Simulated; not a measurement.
# Monolayer MnGa2S4: surface electronic structure, part 3 of 3

How far below the vacuum do the levels of monolayer MnGa2S4 lie, and where along the normal do they sit?

DFT, PBEsol, plane-wave PAW, default files, scalar-relativistic.

So far, work function, upper face (eV): step 3 (relaxation) 4.01; step 4 (layer-resolved bands, DOS and potential) 4.01.

## (5) Before relaxation

The unrelaxed cell shows how much of the result comes from relaxation.

Contents of input.yaml:

```yaml
crystal:
  lattice:
    - [3.744889754, 0.0, 0.0]
    - [-1.872444877, 3.243169661, 0.0]
    - [0.0, 0.0, 24.1236431326]
  atoms:
    - { symbol: S, position: [0.666666667, 0.333333333, 0.689101685] }
    - { symbol: Ga, position: [0.333333333, 0.666666667, 0.650374673] }
    - { symbol: S, position: [0.333333333, 0.666666667, 0.555707385] }
    - { symbol: Ga, position: [0.666666667, 0.333333333, 0.497669562] }
    - { symbol: S, position: [0.0, 0.0, 0.44758083] }
    - { symbol: Mn, position: [0.0, 0.0, 0.346619356], spin: 4.0 }
    - { symbol: S, position: [0.666666667, 0.333333333, 0.310898315] }
magnetization:
  spin_polarized: true
kpoints:
  mp_grid: { grid: [12, 12, 1] }
scf:
  occupations: { method: fermi_dirac, width: 0.05 }
  n_extra_bands: 10
hamiltonian:
  xc: pbesol
  pseudopotentials: { kind: paw }
output:
  forces: true
  write_potential: true
  volumetric_format: []
  efg: { contact_densities: true }
  dos:
    projected: true
    de: 0.05
    e_range: [-30, 12]
    method: { smearing: { sigma: 0.15, scheme: gaussian } }
  eigenstates:
    kpoints:
      - [0.33333333, 0.33333333, 0.0]
      - [0.31666667, 0.31666667, 0.0]
      - [0.3, 0.3, 0.0]
      - [0.28333333, 0.28333333, 0.0]
      - [0.26666667, 0.26666667, 0.0]
      - [0.25, 0.25, 0.0]
      # [... 40 more points ...]
      - [0.36666667, 0.26666667, 0.0]
      - [0.35, 0.3, 0.0]
    e_range: [-8.0, 4.0]
    unfold:
      supercell_matrix: [[1, 0, 0], [0, 1, 0], [0, 0, 1]]
      layers:
        axis: 3
        edges: [0.145086, 0.396959, 0.413939, 0.586061, 0.603041, 0.854913]
efield:
  axis: 3
  dipole_correction: true
```

Run with:

```sh
$ dft run input.yaml --threads 4 --pin off --max-ram 12288MiB --backend cpu --events-out ev --progress --plain --runs-dir out
```

The job ended after 16 s (4 threads of AMD EPYC 9R45, shared host; peak memory 1.2 GiB; 61 s of CPU time).

This step gave:

```yaml
free_energy: -14898.2648 eV
energy_at_zero_smearing: -14898.2580 eV
smearing_term_ts: 0.01373 eV
fermi_energy: 1.262 eV
magnetization: 4.421 μB
absolute_magnetization: 4.542 μB
site_moments: 0.001696, 0.001174, 0.004756, -0.008336, 0.006485, 3.754, 0.05716 μB
share_of_occupied_states_in_no_projected_shell: 0.0059 of the occupied states in the window
dos_at_the_fermi_level: 1.783 states/eV/cell
work_function_upper_face: 3.943 eV
work_function_lower_face: 5.761 eV
```

A(k,E), total, spin up over k along the path and E. Zero: Fermi level.

Ten even steps from '0' (0.06 eV⁻¹) to '9' (5.04 eV⁻¹), each cell a mean:
```
000013346665655533222222112000
000123322554555521000000000000
332110011113332122321000013223
332222100000000000001333310123
333323443321112333200000002343
000112224568887453233211233200
000000133551114534543222330000
000233334212321233334555310000
333223332123332123223344433333
223323200000000000221000023322
554431001234443333345544333455
333556666669997543344566765333
444456776787778775544444446544
888765445777877679877666666888
665566789987578987788766555666
667655789997778988766678765566
433345655200000144456766775434
444576421233333312211111124544
335520022000000022133221123433
321000210000000001300011110123
000022000000000000022000000000
012310122222222222101322222110
```
Columns: k along the path (Å⁻¹) from 0 to 2.65; rows upwards: E (eV) from -7.7 to 3.49.

Peaks of A(k,E) at the labelled points: for each region the eleven nearest the zero at most, each over 6 % of that point's highest, and the highest may be left out; weight and spread sum the levels within three half widths or 0.3 eV, so near peaks share levels. Peaks of the spectral function, the first 40 of 129 rows:

```
point  weight on  E (eV)  A (1/eV)  weight near the peak  rms spread of levels (eV)
    K      total   -2.18     5.526                     2                      0.066
    K      total   -2.08     5.604                     2                      0.066
    K      total   -1.64     8.222                     2                      0.008
    K      total   -0.86     4.204                     1                          0
    K      total    0.26     4.289                     1                          0
    K      total    0.66      4.44                     1                          0
    K      total    1.28     10.26                     3                      0.042
    K      total     1.6     5.873                     4                      0.206
    K      total     1.8     7.036                     3                      0.119
    K      total    2.12     5.656                     4                      0.198
    K      total    2.36     8.211                     3                       0.11
    K        top   -6.38     7.226                 1.815                      0.002
    K        top   -5.78     1.748                 0.402                       0.01
    K        top   -5.46     0.568                 0.161                      0.089
    K        top   -5.28     0.511                 0.161                      0.089
    K        top   -4.74     1.706                 0.459                       0.03
    K        top   -3.74     5.266                 1.814                      0.075
    K        top    1.24     1.616                 0.386                      0.028
    K        top     1.6     2.935                 1.174                      0.147
    K        top    1.88     2.121                 1.149                      0.139
    K        top    2.36     5.495                 1.449                      0.022
    K     middle   -4.22     0.668                 0.079                          0
    K     middle    -3.7     4.641                 1.748                      0.092
    K     middle   -3.54     3.847                 2.413                      0.152
    K     middle    -3.4     3.224                 1.876                      0.135
    K     middle   -2.82     2.755                 0.671                      0.018
    K     middle   -1.64     1.545                 0.378                      0.007
    K     middle    0.66     1.642                  0.39                          0
    K     middle    1.26     3.813                 0.975                      0.021
    K     middle     1.6     1.717                 0.936                      0.146
    K     middle    1.78     2.185                 0.874                      0.111
    K     middle    2.36     1.402                 0.368                      0.055
    K     bottom   -3.32     4.192                 1.264                      0.078
    K     bottom    -2.9     4.596                 1.164                       0.03
    K     bottom   -2.18     5.117                 1.902                      0.066
    K     bottom   -2.08     5.152                 1.902                      0.066
    K     bottom   -1.64     6.287                 1.531                      0.008
    K     bottom   -0.86     4.061                 0.984                          0
    K     bottom    0.26     3.837                 0.928                          0
    K     bottom    0.66      2.27                 0.499                          0
```

The DOS has structure finer than the step of the table below, so its rows give means over 1 eV, whole bins alone (the curve runs from -18.7 to 3.62 eV). Peaks (eV: height): total -16.5: 26.5, -15.7: 28.1, -4.1: 9.87, -2.8: 7.97; S 3p -4.7: 4.09, -4.1: 6.68, -3.2: 5.00, -2.2: 4.55; Mn 3d -4.2: 1.86, -2.7: 3.06, 1.1: 2.84, 2.1: 1.68; S 3s -16.7: 0.634, -14.0: 2.10, -13.0: 4.06, -12.3: 2.97; Ga 4p -4.7: 0.881, -4.1: 0.881, 2.5: 1.96, 3.5: 2.45.

* holds the states left over by the projection beside any projected weight of its own. DOS against E, zero at the Fermi level; means over each step; 7 of 9 lines; values in states/eV/cell:

```
E (eV)  total     S 3p    Mn 3d    S 3s    Ga 4p    Ga 4s   Mn 4p*
   -18      0        0        0       0        0        0        0
   -17   4.72   0.0235        0   0.185   0.0356  0.00936        0
   -16   14.0   0.0524   4.2e-4   0.190   0.0274   0.0217   1.9e-5
   -15   2.40   0.0256   6.0e-4   0.602    0.143    0.186   3.7e-5
   -14   2.61   0.0337  0.00296    1.68    0.521    0.167   1.9e-4
   -13   2.92   0.0223   0.0260    2.21    0.325   0.0549  0.00138
   -12   1.39  0.00944   0.0620    1.23  0.00266   7.6e-4  0.00323
   -11      0        0        0       0        0        0        0
   -10      0        0        0       0        0        0        0
    -9  0.541    0.258   1.6e-4  0.0141   0.0327    0.229  0.00508
    -8   2.04    0.979  0.00698   0.141   0.0776    0.806   0.0130
    -7  0.881    0.438  0.00586  0.0786   0.0284    0.318  0.00545
    -6   2.30     1.47   0.0265  0.0982    0.525    0.132   0.0173
    -5   4.34     2.97    0.340  0.0870    0.693   0.0752   0.0333
    -4   6.36     4.33     1.11  0.0901    0.589   0.0547   0.0533
    -3   6.57     4.29     1.84  0.0746    0.207   0.0281   0.0755
    -2   3.64     2.23     1.21  0.0500   0.0575   0.0181   0.0571
    -1   1.37    0.690    0.543  0.0329   0.0149   0.0298   0.0459
     0   2.32    0.870    0.638  0.0886    0.165    0.412    0.141
     1   4.75     1.15     2.00   0.153    0.280    0.872    0.285
     2   3.71    0.768     1.51   0.145    0.715    0.233    0.336
     3   2.39    0.412    0.373   0.148     1.08   0.0465    0.298
```

The planar mean, electrostatic potential oscillates, so the rows of the table below give means over windows of 1 Å about each position, cut where the curve ends. Its maxima inside the range that stand out by 2 % of the span (Å: eV): 2.7: 5.76, 9.7: 2.66, 12.7: -4.50, 14.4: 1.49. Its minima: 8.0: -10.7, 11.2: -6.79, 13.3: -5.52, 16.2: -10.3.

From the Fermi level. The planar mean, electrostatic potential by z; means over each step:

```
z (Å)  planar mean, electrostatic potential (eV)
    0                                       5.04
    1                                       5.57
    2                                       5.76
    3                                       5.76
    4                                       5.76
    5                                       5.74
    6                                       5.19
    7                                      -1.55
    8                                      -9.29
    9                                      -2.12
   10                                      0.273
   11                                      -6.09
   12                                      -5.27
   13                                      -5.08
   14                                      -1.62
   15                                      -1.98
   16                                      -8.55
   17                                      -4.63
   18                                       3.07
   19                                       3.90
   20                                       3.94
   21                                       3.94
   22                                       3.94
   23                                       4.07
```

Levels are drawn here with a half width of 0.08 eV, so heights of A(k,E) don't compare between steps with other widths.

Side by side:

```
                               quantity  this run  base run  difference
         work function, upper face (eV)    3.9431    4.0052     -0.0621
         work function, lower face (eV)    5.7606    5.6323       0.128
DOS at the Fermi level (states/eV/cell)    1.7834    1.9224      -0.139
```

One result that differs is the work function, lower face, 5.76 eV against 5.63 eV.

## (6) Constant-energy maps

Analysers record intensity over the zone at fixed energy, so the same weights are taken on a square grid of wave vectors.

Contents of input.yaml:

```yaml
crystal:
  lattice:
    - [3.7448897538, 0.0, 0.0]
    - [-1.8724448769, 3.2431696612, 0.0]
    - [0.0, 0.0, 24.1236431326]
  atoms:
    - { symbol: S, position: [0.6666666667, 0.3333333333, 0.6838635758] }
    - { symbol: Ga, position: [0.3333333333, 0.6666666667, 0.6454591004] }
    - { symbol: S, position: [0.3333333333, 0.6666666667, 0.5532517935] }
    - { symbol: Ga, position: [0.6666666667, 0.3333333333, 0.4967672209] }
    - { symbol: S, position: [0.0, 0.0, 0.4483450608] }
    - { symbol: Mn, position: [0.0, 0.0, 0.3509339911], spin: 4.0 }
    - { symbol: S, position: [0.6666666667, 0.3333333333, 0.3193310635] }
magnetization:
  spin_polarized: true
kpoints:
  mp_grid: { grid: [12, 12, 1] }
scf:
  occupations: { method: fermi_dirac, width: 0.05 }
  n_extra_bands: 9
hamiltonian:
  xc: pbesol
  pseudopotentials: { kind: paw }
output:
  forces: true
  write_potential: true
  volumetric_format: []
  eigenstates:
    kpoints:
      - [0.2841827, -0.2620073, 0.0]
      - [0.3736599, -0.3067459, 0.0]
      - [0.463137, -0.3514845, 0.0]
      - [-0.4473858, -0.396223, 0.0]
      - [-0.3579086, -0.4409616, 0.0]
      - [-0.2684315, -0.4857002, 0.0]
      # [... 73 more points ...]
      - [-0.0894772, 0.0447386, 0.0]
      - [0.0, 0.0, 0.0]
    e_range: [-3.0, 1.5]
    unfold:
      supercell_matrix: [[1, 0, 0], [0, 1, 0], [0, 0, 1]]
      layers:
        axis: 3
        edges: [0.153519, 0.399503, 0.417089, 0.586106, 0.599355, 0.849675]
efield:
  axis: 3
  dipole_correction: true
```

It took 20 s on 4 threads; peak memory 1.4 GiB; 79 s of CPU time.

This step gave:

* free energy: -14898.3022 eV
* energy at zero smearing: -14898.2949 eV
* smearing term TS: 0.01460 eV
* Fermi energy: 1.279 eV
* magnetization: 4.376 μB
* absolute magnetization: 4.476 μB
* site moments: 0.003486, 0.002126, 0.007882, -0.004076, 0.01419, 3.643, 0.07196 μB
* work function, upper face: 4.005 eV
* work function, lower face: 5.632 eV

A(k, E = +0.00 eV), top over kx and ky. Zero: Fermi level; centre [0, 0, 0]; axes [1, 0, 0], [0, 1, 0].

Ten even steps from '0' (0.02 eV⁻¹) to '9' (1.66 eV⁻¹):
```
23110002820001132
00000001310000000
00000001310000000
13100002720000131
48621001410012684
02434000100043420
00134200100243100
00000016961000000
00000009690000000
00000016961000000
00134200100243100
02434000100043420
48621001410012684
13100002720000131
00000001310000000
00000001310000000
23110002820001132
```
Columns: kx (Å⁻¹) from -1.20 to 1.20; rows upwards: ky (Å⁻¹) from -1.20 to 1.20.

A(k, E = -0.50 eV), top over kx and ky. Zero: Fermi level; centre [0, 0, 0]; axes [1, 0, 0], [0, 1, 0].

Values in eV⁻¹, 12 rows by 16 columns, each cell a mean:
```
0.09 0.08 0.05 0.02 0.02 0.02 0.05 0.22 0.22 0.05 0.02 0.02 0.02 0.05 0.08 0.09
0.06 0.03 0.03 0.01 0.01 0.01 0.06 0.33 0.33 0.06 0.01 0.01 0.01 0.03 0.03 0.06
0.11 0.12 0.09 0.04 0.02 0.02 0.05 0.19 0.19 0.05 0.02 0.02 0.04 0.09 0.12 0.11
0.11 0.21 0.37 0.27 0.08 0.05 0.06 0.10 0.10 0.06 0.05 0.08 0.27 0.37 0.21 0.11
0.04 0.06 0.17 0.22 0.17 0.09 0.09 0.15 0.15 0.09 0.09 0.17 0.22 0.17 0.06 0.04
0.01 0.01 0.02 0.04 0.06 0.09 0.35 1.19 1.19 0.35 0.09 0.06 0.04 0.02 0.01 0.01
0.01 0.01 0.02 0.04 0.06 0.09 0.35 1.19 1.19 0.35 0.09 0.06 0.04 0.02 0.01 0.01
0.04 0.06 0.17 0.22 0.17 0.09 0.09 0.15 0.15 0.09 0.09 0.17 0.22 0.17 0.06 0.04
0.11 0.21 0.37 0.27 0.08 0.05 0.06 0.10 0.10 0.06 0.05 0.08 0.27 0.37 0.21 0.11
0.11 0.12 0.09 0.04 0.02 0.02 0.05 0.19 0.19 0.05 0.02 0.02 0.04 0.09 0.12 0.11
0.06 0.03 0.03 0.01 0.01 0.01 0.06 0.33 0.33 0.06 0.01 0.01 0.01 0.03 0.03 0.06
0.09 0.08 0.05 0.02 0.02 0.02 0.05 0.22 0.22 0.05 0.02 0.02 0.02 0.05 0.08 0.09
```
Columns: kx (Å⁻¹) from -1.20 to 1.20; rows upwards: ky (Å⁻¹) from -1.20 to 1.20.

Levels are drawn here with a half width of 0.1 eV, so heights of A(k,E) don't compare between steps with other widths.

In the map at +0.00 eV the intensity peaks 0.15 Å⁻¹ from the map's centre (the map runs past the first zone), and 20 % of the points pass 30 % of that peak; the grid step of 0.15 Å⁻¹ is coarse against sharp contours.

## (7) Other settings

This step: DFT, PBEsol, plane-wave PAW, default files, scalar-relativistic; changed: scf.occupations.method = "cold", scf.occupations.width = 0.2.

Other settings are tried.

input.yaml, the sections that differ from step 6:

```yaml
scf:
  occupations: { method: cold, width: 0.2 }
  n_extra_bands: 9
output:
  forces: true
  write_potential: true
  volumetric_format: []
  dos:
    projected: true
    de: 0.05
    e_range: [-30, 12]
    method: { smearing: { sigma: 0.15, scheme: gaussian } }
# crystal, magnetization, kpoints, hamiltonian, efield: as in step 6
```

Wall time 8.4 s (4 threads); peak memory 0.97 GiB.

Residual by cycle:

cycle, log10 residual and a bar from the least value:
```
        1        0.8 ##############################
        2        0.2 ############################
        4       -0.6 ##########################
        5       -0.8 #########################
        6       -1.7 ######################
        8       -4.8 ############
        9       -5.4 ##########
       11       -4.3 ##############
       12       -4.3 ##############
       13       -5.0 ############
       15       -7.4 ####
       16       -8.6
```

The run finished with changed settings (scf.occupations.method = "cold" and scf.occupations.width = 0.2); it serves as a test.

Side by side:

```
                               quantity    this run  sound run  difference
                       free energy (eV)   -14898.29  -14898.30     0.00928
           energy at zero smearing (eV)   -14898.29  -14898.29      6.5e-4
                  smearing term TS (eV)  -0.0039831   0.014601     -0.0186
                      Fermi energy (eV)      1.2791     1.2794     -3.6e-4
                 gap by band count (eV)     -1.5734    -1.5799     0.00647
                     magnetization (μB)      4.3897     4.3763      0.0134
            absolute magnetization (μB)      4.4823     4.4758     0.00648
DOS at the Fermi level (states/eV/cell)      1.9327     1.9224      0.0103
         work function, upper face (eV)      3.9935     4.0052     -0.0117
         work function, lower face (eV)      5.6466     5.6323      0.0143
```

## (8) Results

- work function: 4.01 eV (other face 5.63 eV)

In words: The Fermi level of monolayer MnGa2S4 lies 4.01 eV (other face 5.63 eV) below the vacuum. At 21.2 eV the valence spectrum has its highest listed peaks within 10.8 eV at 3.2 eV (S 3p) and 4.2 eV (S 3p). At 1486.7 eV the valence spectrum has its highest listed peaks within 13 eV at 3.2 eV (S 3p), 4.2 eV (S 3p) and 7.9 eV (mixed, Ga 4s leading), and the deeper Ga 3d line at 16.2 eV is higher still (without the spin–orbit splitting that a measurement shows). The shell named is the one with most of the intensity, cross sections included, not always the one with most states there. In the main run, from 1486.7 eV towards hard X-rays the S 3s share grows by 36 points, as its cross section falls more slowly with photon energy than those of the shells it gains on. With the starting positions, the work function moves from 4.01 to 3.94 eV. The state is magnetic, reached from one typed start. The structure comes from a computed Materials Project entry, not from a measurement. The in-plane lattice is the parent's, not this functional's own. Semilocal functionals put filled localised shells such as Ga 3d too near the top of the filled states. Small or evenly spaced maxima in the DOS and spectra can be ripples of the k-mesh. The metal moments are parallel here, while many such compounds order antiferromagnetically, which changes gaps and band edges.

[Logs are printed without paths, hosts, clocks, repeated set-up lines and the standing remarks that a program may print on its own settings, such as how far it seeks lower states.]

[Hosts, paths, dates, database ids (printed as entryN), source tags and the programs' standing remarks are cut or masked in the printed files.]

[Maps of the electrostatic potential energy from the program leave out the sawtooth potential of an applied field or a dipole correction, so their vacuum need not be flat; work functions include it.]
